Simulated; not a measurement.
## MgH2 (Pbcn):H_i (6-fold void), thermodynamic levels from a 72-atom cell

Wanted: the transition levels of a self-interstitial in MgH2 (Pbcn), from a cell of 72 host atoms with 1 H put in.

Method: place-levels on PBEsol runs: charge-transition levels and formation energies with image-charge correction and potential alignment at the atomic sites.

### 1. The structure

The cell holds 73 atoms: 24 Mg and 49 H. Its edges and angles: a = 10.451 Å, b = 7.009 Å, c = 9.789 Å, α = 90.0°, β = 90.0°, γ = 98.6°. It derives from MgH2 (space group Pbcn). Nearest the centre at fractional (0.291, 0.583, 0.375): H73 at 0.00 Å, H25 at 1.93 Å, H35 at 1.93 Å, H19 at 1.96 Å, H16 at 1.96 Å, H13 at 2.02 Å, H59 at 2.02 Å, Mg1 at 2.25 Å.

Screening for the image-charge correction: ε∞ = (4.23, 4.33, 4.34), ε0 = (11.82, 11.40, 11.83), computed on the host (DFPT, PBEsol).

The cell's shortest repeat is 7.0 Å.

### 2. The runs of each charge state

A transition level is the Fermi level at which two charge states cost the same, so each charge needs its own total energy, at its own relaxed structure.

Each atom starts 0.08 Å or so off its site in a random direction. Forces are taken at the zone centre alone. The cell holds 1 electron more than the neutral one, with a uniform background that keeps it neutral on the whole.

One state's input; the others differ in charge, spin, start and seed, and in occupations where the table says so.

qm1.relax/input.yaml

```yaml
crystal:
  lattice:
    - [8.95206301, 5.39366889, 0.0]
    - [-4.4760315, 5.39366889, 0.0]
    - [0.0, 0.0, 9.78929046]
  atoms:
    - { symbol: Mg, position: [0.11015604, 0.72031208, 0.375] }
    - { symbol: Mg, position: [0.44348938, 0.38697875, 0.375] }
[... 1 atom line left out ...]
    - { symbol: Mg, position: [0.22317729, 0.44635458, 0.125] }
[... 5 atom lines left out ...]
    - { symbol: Mg, position: [0.11015604, 0.22031208, 0.375] }
    - { symbol: Mg, position: [0.44348938, 0.88697875, 0.375] }
[... 1 atom line left out ...]
    - { symbol: H, position: [0.20797435, 0.68595284, 0.21055013] }
[... 2 atom lines left out ...]
    - { symbol: H, position: [0.27868955, 0.32738325, 0.28944987] }
[... 2 atom lines left out ...]
    - { symbol: H, position: [0.12535898, 0.48071382, 0.46055013] }
[... 3 atom lines left out ...]
    - { symbol: H, position: [0.38797711, 0.50595008, 0.03944987] }
[... 1 atom line left out ...]
    - { symbol: H, position: [0.27868955, 0.82738325, 0.46055013] }
[... 5 atom lines left out ...]
    - { symbol: H, position: [0.05464378, 0.33928342, 0.21055013] }
    - { symbol: H, position: [0.38797711, 0.00595008, 0.21055013] }
[... 1 atom line left out ...]
    - { symbol: H, position: [0.12535898, 0.98071382, 0.28944987] }
    - { symbol: H, position: [0.45869232, 0.64738049, 0.28944987] }
[... 4 atom lines left out ...]
    - { symbol: Mg, position: [0.22317729, 0.44635458, 0.625] }
[... 8 atom lines left out ...]
    - { symbol: H, position: [0.20797435, 0.68595284, 0.71055013] }
[... 9 atom lines left out ...]
    - { symbol: H, position: [0.38797711, 0.50595008, 0.53944987] }
[... 4 atom lines left out ...]
    - { symbol: H, position: [0.20797435, 0.18595284, 0.53944987] }
    - { symbol: H, position: [0.54130769, 0.85261951, 0.53944987] }
[... 7 atom lines left out ...]
    - { symbol: H, position: [0.29144, 0.582881, 0.375] }
  host:
    repeats: [1, 1, 2]
    atoms:
      - { symbol: Mg, position: [0.11015604, 0.72031208, 0.75] }
      - { symbol: Mg, position: [0.44348938, 0.38697875, 0.75] }
      # ... 34 more atoms of the perfect host
total_charge: -1
basis:
  ecutwfc: 420
  xc_grid: 2
hamiltonian:
  xc: pbesol
kpoints:
  mp_grid: { grid: [1, 1, 1] }
scf:
  occupations: { method: fixed }
  max_iter: 60
output:
  forces: true
  charged_corrections:
    epsilon: [4.23, 4.33, 4.34]
    static_epsilon: [11.82, 11.4, 11.83]
    defect_position: [0.29144, 0.582881, 0.375]
relax:
  f_tol: 0.02
  max_steps: 80
  random_displacement: { amplitude: 0.08, seed: 5339 }
checkpoint:
  write: "../qm1.relax.run"
  compress: false
  write_wavefunctions: true
  write_every: 100000
```

Started as:

```bash
> dft run input.yaml --threads 2 --pin off --max-ram 3768MiB --backend cpu --events-out ev --progress --plain --runs-dir out
```

The relaxed structure is kept and the sampling changed to a 2×2×2 shifted mesh.

The run of this state that the levels use, under PBEsol:

qm1.point/input.yaml

```yaml
crystal:
  checkpoint: "../qm1.relax.run"
  host: checkpoint
total_charge: -1
basis:
  ecutwfc: 420
  xc_grid: 2
hamiltonian:
  xc: pbesol
kpoints:
  mp_grid: { grid: [2, 2, 2], shift: [0.5, 0.5, 0.5] }
scf:
  occupations: { method: fermi_dirac, width: 0.01 }
  max_iter: 60
output:
  forces: true
  eigenvalues: true
  charged_corrections:
    epsilon: [4.23, 4.33, 4.34]
    static_epsilon: [11.82, 11.4, 11.83]
    defect_position: [0.29144, 0.582881, 0.375]
  eigenstates: { localisation: true }
  populations: true
  band_densities: [{ bands: [v1, v1] }, { bands: [c1, c1] }]
  write_density: true
  write_potential: true
  volumetric_format: npy
checkpoint:
  read: "../qm1.relax.run"
  write: "../qm1.point.run"
  compress: false
  write_wavefunctions: false
  write_every: 100000
```

Relaxations under PBEsol at the zone centre alone; times on 2 threads of Arm Neoverse V2, shared host:

| charge | moment (μB) | occupations | outcome | steps | largest displacement against the far atoms (Å) | time |
| --- | --- | --- | --- | --- | --- | --- |
| −1 | 0 | fixed | converged | 9 | 0.76 | 35 s |
| 0 | 1 | fixed | converged | 7 | 0.37 | 65 s |
| +1 | 0 | fixed | converged | 16 | 1.59 | 57 s |

Single points under PBEsol at a 2×2×2 shifted mesh; times on 2 threads of Arm Neoverse V2, shared host:

```
charge  moment (μB)  occupations    outcome     time
    −1            0  fermi-dirac  converged     73 s
     0            1  fermi-dirac  converged  2.5 min
    +1            0  fermi-dirac  converged     75 s
```

Distances (Å) from H73 to the nearest atoms after relaxation with PBEsol:

```csv
charge,moment (μB),1.,2.,3.,4.,5.,6.
−1,0,Mg 1.98,Mg 2.18,Mg 2.19,Mg 2.30,H 2.30,H 2.31
0,1,H 1.82,H 1.88,H 1.99,H 2.18,Mg 2.23,Mg 2.25
+1,0,H 0.79,Mg 2.19,H 2.25,Mg 2.27,H 2.40,Mg 2.40
```

### 3. Placing the levels, PBEsol

A charged cell interacts with its images and the background, and its potential has another zero than the host's. place-levels removes the first by a point-charge model, screened by the static dielectric constant since the ions have relaxed around the charge, and the second by comparing potentials at atoms far from the defect.

The host is a run of the defect-free crystal in the same cutoffs, grids and k-points, so that basis and sampling errors cancel in part in the differences. The host is run in a cell of 36 atoms on a matching mesh. Its band edges are searched through the zone by a band path, so the gap is smaller than, or equal to, that on the mesh. Chemical potentials are energies per atom of H (H2 molecule), run with the same functional and cutoff.

levels.point.yaml

```yaml
host:
  run: host.point.run
states: [qm1.point.run, q0_M1.point.run, qp1.point.run]
geometry_from:
  qm1.point.run: qm1.relax.run
  q0_M1.point.run: q0_M1.relax.run
  qp1.point.run: qp1.relax.run
  host.point.run: host.relax.run
chemical_potentials:
  H:
    energy: -15.609288
    dataset: "<sha256 of the dataset>"
```

Started as:

```bash
> dft place-levels levels.point.yaml -- --threads 2 --pin off --max-ram 3768MiB
```

Numbers of over 12 decimals in the logs are rounded to 6 here.

The log of the run:

```text
[... repeated set-up lines and file paths are left out, and long positions are rounded to six places ...]
(+1/0) 3.155 eV above the valence edge, 0.238 eV under the conduction edge; not on the lower envelope
(0/-1) 1.475 eV above the valence edge, 1.919 eV under the conduction edge; not on the lower envelope
(+1/-1) 2.315 eV above the valence edge, 1.078 eV under the conduction edge: charges between them are lowest nowhere
formation energy of charge +1: -0.995 eV with the Fermi level at the valence edge
formation energy of charge 0: +2.160 eV with the Fermi level at the valence edge
formation energy of charge -1: +3.635 eV with the Fermi level at the valence edge
  edges by pbesol, gap 3.394 eV; the host is sampled to repeats of 23.36 Å
  the defect's cells are sampled to repeats of 23.36 Å, like sampling
  charge +1: -46672.5184 eV with its correction of +0.203 eV, at epsilon [11.82, 11.4, 11.83], aligned at sites: +0.0152 eV, mean over 56 atomic sites at or beyond 3.50 Å from the defect at [0.2914, 0.5829, 0.3750], with -0.002289 for the charge's moments and [...]
  charge 0: +0.000 eV for its dipole among its images, +0.000 omitted
  charge -1: -46663.2238 eV with its correction of +0.093 eV, at epsilon [11.82, 11.4, 11.83], aligned at sites: +0.0946 eV, mean over 56 atomic sites at or beyond 3.50 Å from the defect at [0.2914, 0.5829, 0.3750], with +0.022043 for the charge's moments and [...]
  of states[2] (qp1.point.run): how wide its charge is, is not read beside other atoms or cores, and a band state would take no correction. [...]
  of states[1] (q0_M1.point.run): its sublattices stand up to 0.0124 Å off the host's, which by the two runs' forces adds about +0.01 eV to its energy against the host's, and moves the band edges: relax the crystal first, and build the cells on it; [...]
  of states[0] (qm1.point.run): how wide its charge is, is not read beside other atoms or cores, and a band state would take no correction. [...]
```

It took 0.19 s on 2 threads of Arm Neoverse V2, shared host.

Under PBEsol the gap is 3.39 eV, (+1/0) 3.16, (0/−1) 1.48 eV; the steps are inverted, so the lowest state changes at (+1/−1) 2.32 eV.

Levels between the charges placed, in eV above the valence top:

|  | gap (eV) | (+1/0) | (0/−1) |
| --- | --- | --- | --- |
| PBEsol | 3.39 | 3.16 | 1.48 |

Corrections by state:

| charge | moment (μB) | image terms and alignment (eV) | band filling (eV) | ε used | over the lowest of its charge, as the program ranks them, band filling apart (eV) |
| --- | --- | --- | --- | --- | --- |
| +1 | 0.0 | 0.203 | - | principal values (11.40, 11.82, 11.83) | 0.000 |
| 0 | 1.0 | 0.000 | - | - | 0.000 |
| −1 | 0.0 | 0.093 | - | principal values (11.40, 11.82, 11.83) | 0.000 |

From the program's caveats on the states, each cut to its opening words:

- charge +1, −1: how wide its charge is, is not read beside other atoms or cores, and a band state would take no correction
- charge +1: its alignment with the host at atomic sites is doubtful: a part of the defect, H at [0.2996, 0.2861, 0.2718], stands 2.33 Å off the defect's place or the [...]
- charge +1: its sublattices stand up to 0.0423 Å off the host's, which by the two runs' forces adds about +0.02 eV to its energy against the host's, and moves the band [...]
- charge +1: its displacements don't fall off away from the defect: farther atoms stand 0.05 Å off the host's places
- charge 0 (1 μB): its sublattices stand up to 0.0124 Å off the host's, which by the two runs' forces adds about +0.01 eV to its energy against the host's, and moves the band [...]
- charge 0 (1 μB): its displacements don't fall off away from the defect: farther atoms stand 0.017 Å off the host's places
- charge −1: its sublattices stand up to 0.0496 Å off the host's, which by the two runs' forces adds about +0.02 eV to its energy against the host's, and moves the band [...]
- charge −1: its displacements don't fall off away from the defect: farther atoms stand 0.081 Å off the host's places

Chemical potentials of the elements' reference phases, run alike. Formation energies (elemental references), with the Fermi level at the valence top and at the conduction bottom (gap 3.39 eV):

| charge | at valence top (eV) | at conduction bottom (eV) | correction included (eV) |
| --- | --- | --- | --- |
| +1 | -1.00 | 2.40 | 0.20 |
| 0 | 2.16 | 2.16 | 0.00 |
| −1 | 3.64 | 0.24 | 0.09 |

Fermi level (eV), lowest formation energy (eV) and a bar from the least value:
```
     0.00      -1.00 
     0.31      -0.69 ####
     0.62      -0.38 #########
     0.92      -0.07 #############
     1.23       0.24 #################
     1.54       0.55 #####################
     1.85       0.86 ##########################
     2.16       1.17 ##############################
     2.47       1.17 ##############################
     2.78       0.86 ##########################
     3.09       0.55 #####################
     3.39       0.24 #################
```

### 4. The same at the relaxations' own k-points

The relaxations' own energies give the levels at their sampling, for comparison.

levels.relax_mesh.yaml

```yaml
host:
  run: host.relax.run
states: [qm1.relax.run, q0_M1.relax.run, qp1.relax.run]
chemical_potentials:
  H:
    energy: -15.609288
    dataset: "<sha256 of the dataset>"
```

Started as:

```bash
> dft place-levels levels.relax_mesh.yaml -- --threads 2 --pin off --max-ram 3768MiB
```

The log of the run:

```text
[...]
formation energy of charge +1: -1.018 eV with the Fermi level at the valence edge
formation energy of charge 0: +2.122 eV with the Fermi level at the valence edge
formation energy of charge -1: +3.442 eV with the Fermi level at the valence edge
  edges by pbesol, gap 3.412 eV; the host is sampled to repeats of 7.01 Å
[... the lines on each state left out ...]
```

The job ended after 0.1 s (2 threads).

Levels between neighbouring charges, in eV above the valence top:

```
                       gap (eV)  (+1/0)  (0/−1)
the zone centre alone      3.41    3.14    1.32
 a 2×2×2 shifted mesh      3.39    3.16    1.48
```

Going from the zone centre alone to a 2×2×2 shifted mesh moves the levels that carry no band-filling term by up to 0.16 eV and formation energies against the elements by up to 0.19 eV.

### 5. place-levels, LDA

LDA on the same structure is run to see how far the result rests on the functional, though not on the errors that semilocal functionals share; the sampling changes too, to the zone centre alone, so differences hold both changes.

qm1.lda/input.yaml, as its differences from qm1.point/input.yaml of step 2:

```diff
@@ -8,5 +8,5 @@
 hamiltonian:
-  xc: pbesol
+  xc: lda
 kpoints:
-  mp_grid: { grid: [2, 2, 2], shift: [0.5, 0.5, 0.5] }
+  mp_grid: { grid: [1, 1, 1] }
 scf:
@@ -28,4 +28,3 @@
 checkpoint:
-  read: "../qm1.relax.run"
-  write: "../qm1.point.run"
+  write: "../qm1.lda.run"
   compress: false
```

The job ended after 8.2 s (2 threads; peak memory 0.68 GiB).

levels.lda.yaml

```yaml
host:
  run: host.lda.run
states: [qm1.lda.run, q0_M1.lda.run, qp1.lda.run]
geometry_from:
  qm1.lda.run: qm1.relax.run
  q0_M1.lda.run: q0_M1.relax.run
  qp1.lda.run: qp1.relax.run
  host.lda.run: host.relax.run
chemical_potentials:
  H:
    energy: -15.478237
    dataset: "<sha256 of the dataset>"
```

Started as:

```bash
> dft place-levels levels.lda.yaml -- --threads 2 --pin off --max-ram 3768MiB
```

The log of the run:

```text
[...]
formation energy of charge +1: -1.092 eV with the Fermi level at the valence edge
formation energy of charge 0: +1.992 eV with the Fermi level at the valence edge
formation energy of charge -1: +3.329 eV with the Fermi level at the valence edge
  edges by lda, gap 3.284 eV; the host is sampled to repeats of 7.01 Å
[... the lines on each state left out ...]
```

Run time: 0.19 s. Hardware: 2 threads.

Under LDA the gap is 3.28 eV, (+1/0) 3.08, (0/−1) 1.34 eV; the steps are inverted, so the lowest state changes at (+1/−1) 2.21 eV.

### 6. Side by side

Levels between neighbouring charges, in eV above each run's own valence top:

```csv
,gap (eV),(+1/0),(0/−1),CPU time a state at this stage (restarts are quicker than cold starts)
"PBEsol, 2×2×2 shifted mesh",3.39,3.16,1.48,3.2 min
"LDA on PBEsol structures, zone centre alone",3.28,3.08,1.34,28 s
```

### 7. Outcome

```json
{
 "gap of the host": "3.39 eV (PBEsol)",
 "level (plus 1/0)": "3.16 eV above the valence top, not a change between lowest states",
 "level (0/minus 1)": "1.48 eV above the valence top, not a change between lowest states",
 "level (plus 1/minus 1)": "2.32 eV above the valence top",
 "lowest of the charges placed, just above the valence top (0.02 eV)": "+1",
 "lowest of the charges placed, just below the conduction bottom (0.02 eV)": "−1",
 "lowest formation energy at mid-gap of the charges run, elemental references": "0.70 eV"
}
```

In words: Of the charges placed (−1, 0 and +1), the lowest changes at 2.32 eV (+1/−1) above the valence top, in a gap of 3.39 eV. (+1/−1) passes over charge 0, which lies 0.84 eV above the two there; a lower structure or spin state of it, if missed, would change that. Charges above +1 and below −1 were not placed, so these runs say nothing of levels that involve them. States placed: +1 at 0 μB; 0 at 1 μB; −1 at 0 μB. Other spin states or structures, where not listed, weren't placed. At charge +1 the atom put in ends up to 1.5 Å from its starting place, so the name tells the start alone and the levels can join different sites. Going from the zone centre alone to a 2×2×2 shifted mesh moves the levels that carry no band-filling term by up to 0.16 eV and formation energies against the elements by up to 0.19 eV. The program doubts the alignment of potentials for at least one state, a sign that the cell is small. Limits: the images are only 7.0 Å apart; PBEsol makes the gap too small and tends to spread out bound carriers; force components of up to 0.13 eV/Å remain in a run at the final settings.

[Logs are printed without paths, hosts, clocks, repeated set-up lines and the standing remarks that a program may print on its own settings, such as how far it seeks lower states.]

[Hosts, paths, dates, database ids (printed as entryN), source tags and the programs' standing remarks are cut or masked in the printed files.]

[Where a table of states has a column of steps, it counts the stored structures, which are thinned; the runs took as many ionic steps or more.]

[A defect's name tells the site on which it was built; relaxed atoms can leave that site.]

[For some hosts the program warned that the k-mesh of the response run may be too coarse for force constants and the static dielectric constant; such warnings are not shown here.]
